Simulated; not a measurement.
# Calculated records

## Electron–phonon scattering in Al (Fm-3m)

The structure is cubic, space group Fm-3m (No. 225). Conventional cell: a = 4.044 Å, b = 4.044 Å, c = 4.044 Å, α = 90.00°, β = 90.00°, γ = 90.00°. Al has 12 Al at 2.86 Å nearest.

| Property | Result |
| --- | --- |
| method | DFT PBE, scalar-relativistic, plane waves, PAW |
| program | unnamed code |
| settings of one run | cutoff 420 eV, 18×18×18 k-mesh, Methfessel-Paxton occupations, smearing width 0.2 eV, 24×24×24 scattering mesh, 6×6×6 q-mesh |
| cost | 7 runs, 11 min in all on 4 threads of Intel Xeon Platinum 8375C at 2.90GHz (Ice Lake), shared host (the runs of this entry) |
| notes | The program’s warnings: eigensolver not converged. By the run’s own test, which takes the component that moves most, the resistivity at 300 K moves by 7 % between its two finest scattering meshes, so it is not converged. In the run quoted no mode is imaginary at the wavevectors of the 6×6×6 mesh; wavevectors off that mesh are interpolated. Only scattering by harmonic phonons counts; impurities, grain boundaries and thermal expansion are left out. |
| run | PBE, q 6×6×6, k 18×18×18, scattering 24×24×24 |
| coupling constant λ | 0.440 |
| log mean phonon energy ħω_log | 24.2 meV |
| states at the Fermi level | 0.203 states/eV/spin/cell |
| resistivity at 300 K | 2.51 μΩ cm |
| Drude plasma energy | 12.5 eV |
| resistivity times mean free path | 5.00 × 10⁻¹⁶ Ω m² |
| Hall coefficient at 300 K | -3.2 × 10⁻¹¹ m³/C |
| change between its two finest scattering meshes | λ 10 %, resistivity at 300 K 7 % |
| time of that run | 8.7 min |

On the last rung that gave a resistivity at the base settings (q 6×6×6, k 18×18×18, scattering 24×24×24), Al (Fm-3m) has λ = 0.44 and a phonon-limited resistivity of 2.51 μΩ cm at 300 K. The Sommerfeld coefficient follows from γ = (π²/3) k_B² N(E_F)(1 + λ) with both spins counted, 1.38 with the factor and 0.958 without (mJ/(mol K²), run with q 6×6×6, k 18×18×18, scattering 24×24×24).

[Hosts, paths, dates, database ids (printed as entryN), source tags and the programs' standing remarks are cut or masked in the printed files.]
